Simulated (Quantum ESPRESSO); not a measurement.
# Band edges under the vacuum level at 8 (110) faces of zinc-blende and diamond crystals

How deep do valence top and conduction bottom lie under the vacuum, how much does surface relaxation add, and how far is PBE from experiment?

Set-up. Quantum ESPRESSO 7.5, PBE with GBRV files. Slabs of nine layers in a 1×1 cell, the three middle layers held; bulk edges are hung on the mean electrostatic potential of the slab's middle: IE = V(vacuum) − V(middle) − (valence top − mean potential of the bulk).

The runs side by side:

| crystal | a (Å) | IE, relaxed (eV) | EA, relaxed (eV) | IE, ideal face (eV) | buckling angle (°) | bulk gap (eV) | slab gap (eV) | IE measured (eV) |
| --- | --- | --- | --- | --- | --- | --- | --- | --- |
| BN | 3.63 | 7.09 | 2.62 | 6.37 | 18 | 4.46 | 2.49 | - |
| C | 3.57 | 6.25 | 2.11 | 6.71 | 0 | 4.14 | none | 5.85 to 6.50 |
| ZnS | 5.45 | 6.12 | 4.12 | 5.45 | 28 | 1.99 | 2.20 | 7.50 |
| SiC | 4.38 | 6.06 | 4.68 | 5.87 | 16 | 1.38 | 0.23 | 5.90 to 6.00 |
| AlP | 5.51 | 5.71 | 4.07 | 5.15 | 30 | 1.64 | 1.20 | - |
| BP | 4.55 | 5.51 | 4.25 | 5.48 | 27 | 1.26 | 0.38 | - |
| InP | 5.96 | 5.17 | 4.76 | 4.81 | 28 | 0.42 | 0.83 | - |
| Si | 5.47 | 5.00 | 4.38 | 5.11 | 0 | 0.62 | none | 5.10 to 5.35 |

**Answer.** IE runs from 5.00 eV (Si) to 7.09 eV (BN). Relaxation changes it by −0.45 to +0.72 eV; it rises on 6 of 8 faces. Seen along the chains, the top layer of the compounds buckles by 16 to 30°. On 6 faces the slab's gap lies under the bulk's, a sign of surface states in the gap. Of 4 crystals with measured values PBE lies inside the measured range for 1, under it for 2 and over it for 1; the largest miss is −1.38 eV from the nearer end.

Caveats: Kohn-Sham levels without spin-orbit coupling; thickness was not varied; the elemental faces kept the symmetry of the ideal face, so buckling was not tried, and Si(110) and Ge(110) reconstruct in reality. Lattice constants were set near the PBE values. Measured values, on faces that may differ, as collected in “Accurate ionization potential of semiconductors from efficient density functional calculations” (2016, arxiv:1603.01428).

Wall times in the study that this comes from, which may hold more runs than are used here (PBE), on shared hosts:

| program | run | formula | atoms | k-mesh | cutoff | hardware | runs | wall time |
| --- | --- | --- | --- | --- | --- | --- | --- | --- |
| Quantum ESPRESSO's pw.x | SCF | BN; C; Si | 4 to 18 | 4×6×1 to 6×8×8 | 40 Ry | 4 MPI ranks of Arm Neoverse V1 | 9 | 1.8 s to 2 min each |
| Quantum ESPRESSO's pp.x | post-processing | BN; C; Si | 18 | – | – | 4 MPI ranks of Arm Neoverse V1 | 6 | 0.71 to 1.2 s each |
| Quantum ESPRESSO's pw.x | relaxation of atoms | BN; C; Si | 18 | 4×6×1 | 40 Ry | 4 MPI ranks of Arm Neoverse V1 | 3 | 2.7 to 23 min each |
| Quantum ESPRESSO's average.x | – | BN; C; Si | 4 to 18 | – | – | 1 thread of Arm Neoverse V1 | 6 | 0.45 to 0.6 s each |
| Quantum ESPRESSO's pw.x | bands at fixed density | BN; C; Si | 4 | – | 40 Ry | 4 MPI ranks of Arm Neoverse V1 | 3 | 1.5 to 8.2 s each |
| Quantum ESPRESSO's pw.x | SCF | ZnS | 4 to 18 | 4×6×1 to 6×8×8 | 40 Ry | 8 MPI ranks of Arm Neoverse N1 | 3 | 19 s to 4.8 min each |
| Quantum ESPRESSO's pp.x | post-processing | ZnS | 18 | – | – | 8 MPI ranks of Arm Neoverse N1 | 2 | 1.6 s each |
| Quantum ESPRESSO's pw.x | relaxation of atoms | ZnS | 18 | 4×6×1 | 40 Ry | 8 MPI ranks of Arm Neoverse N1 | 1 | 1.5 h |
| Quantum ESPRESSO's average.x | – | ZnS | 4 to 18 | – | – | 1 thread of Arm Neoverse N1 | 2 | 0.51 to 0.73 s each |
| Quantum ESPRESSO's pw.x | bands at fixed density | ZnS | 4 | – | 40 Ry | 8 MPI ranks of Arm Neoverse N1 | 1 | 17 s |
| Quantum ESPRESSO's pw.x | SCF | SiC; AlP; BP | 4 to 18 | 4×6×1 to 6×8×8 | 40 Ry | 4 MPI ranks of Arm Neoverse V2 | 9 | 3.9 to 92 s each |
| Quantum ESPRESSO's pp.x | post-processing | SiC; AlP; BP | 18 | – | – | 4 MPI ranks of Arm Neoverse V2 | 6 | 0.87 to 1.1 s each |
| Quantum ESPRESSO's pw.x | relaxation of atoms | SiC; AlP; BP | 18 | 4×6×1 | 40 Ry | 4 MPI ranks of Arm Neoverse V2 | 3 | 7.4 to 30 min each |
| Quantum ESPRESSO's average.x | – | SiC; AlP; BP | 4 to 18 | – | – | 1 thread of Arm Neoverse V2 | 6 | 0.45 to 0.56 s each |
| Quantum ESPRESSO's pw.x | bands at fixed density | SiC; AlP; BP | 4 | – | 40 Ry | 4 MPI ranks of Arm Neoverse V2 | 3 | 3.5 to 12 s each |
| Quantum ESPRESSO's pw.x | SCF | InP | 4 to 18 | 4×6×1 to 6×8×8 | 40 Ry | 4 MPI ranks of AMD EPYC 7R43 (Zen 3) | 3 | 32 s to 4.9 min each |
| Quantum ESPRESSO's pp.x | post-processing | InP | 18 | – | – | 4 MPI ranks of AMD EPYC 7R43 (Zen 3) | 2 | 3.1 to 3.8 s each |
| Quantum ESPRESSO's pw.x | relaxation of atoms | InP | 18 | 4×6×1 | 40 Ry | 4 MPI ranks of AMD EPYC 7R43 (Zen 3) | 1 | 1.8 h |
| Quantum ESPRESSO's average.x | – | InP | 4 to 18 | – | – | 1 thread of AMD EPYC 7R43 (Zen 3) | 2 | 0.97 to 1.5 s each |
| Quantum ESPRESSO's pw.x | bands at fixed density | InP | 4 | – | 40 Ry | 4 MPI ranks of AMD EPYC 7R43 (Zen 3) | 1 | 29 s |

Each time is that of one step. Some steps read the files of earlier runs, which need not all be listed here.
